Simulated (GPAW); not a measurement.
Entries from a set of simulations; values are calculated unless marked as measured.

How the form of the self-energy moves the gap of LiCl (P6_3mc). Symmetry: P6_3mc, No. 186, hexagonal system. The conventional cell has a = 3.925 Å, b = 3.925 Å, c = 6.357 Å, α = 90.00°, β = 90.00°, γ = 120.00°. Nearest to Li lie 4 Cl at 2.40 Å. Nearest to Cl lie 4 Li at 2.40 Å. Farther neighbours and most contacts between anions are not listed. The calculation used DFT, LDA, plane waves, PAW (and 3 further levels or steps) in GPAW 26.7.0, with cutoff 600 eV, GPAW PAW setups 1.2.1 data release, 3×3×2 k-mesh, nbands 399 in one of its runs. The G0W0, Godby-Needs plasmon pole is 8.434 eV. The one-shot HSE06 is 7.204 eV and the G0W0, extrapolated in the cutoff is 8.716 eV. The one-shot PBE0 is 8.003 eV, the G0W0, full frequency, Hilbert transform is 8.487 eV and the known limits are not at the basis limit; coarse k mesh. It took 6 runs, 4.3 min in all on 4 MPI ranks of Arm Neoverse V1, shared host (the runs of this entry). One-shot HSE06: −1.231 eV against G0W0, Godby-Needs plasmon pole. G0W0, extrapolated in the cutoff: +0.281 eV against G0W0, Godby-Needs plasmon pole, at other bands or cutoff, so not like for like. The cell and positions are those that the Materials Project relaxed with its own functionals (PBE, PBE+U or r2SCAN), kept fixed. This is not the form that LiCl usually takes at ambient conditions. Bands and cutoff are finite, so the gap is not at the basis limit. The miss can reach some tenths of an eV and take either sign; the mesh is an error of its own. The program warns of a poor linear fit in the extrapolation of some level, so the extrapolated values are rough. The 3×3×2 mesh is coarse for this cell, which bears on the long-range parts of exchange and screening.

[Runs of the session that timed out or met a known fault of the program may be left out.]

[Hosts, paths, dates, database ids (printed as entryN), source tags and the programs' standing remarks are cut or masked in the printed files.]
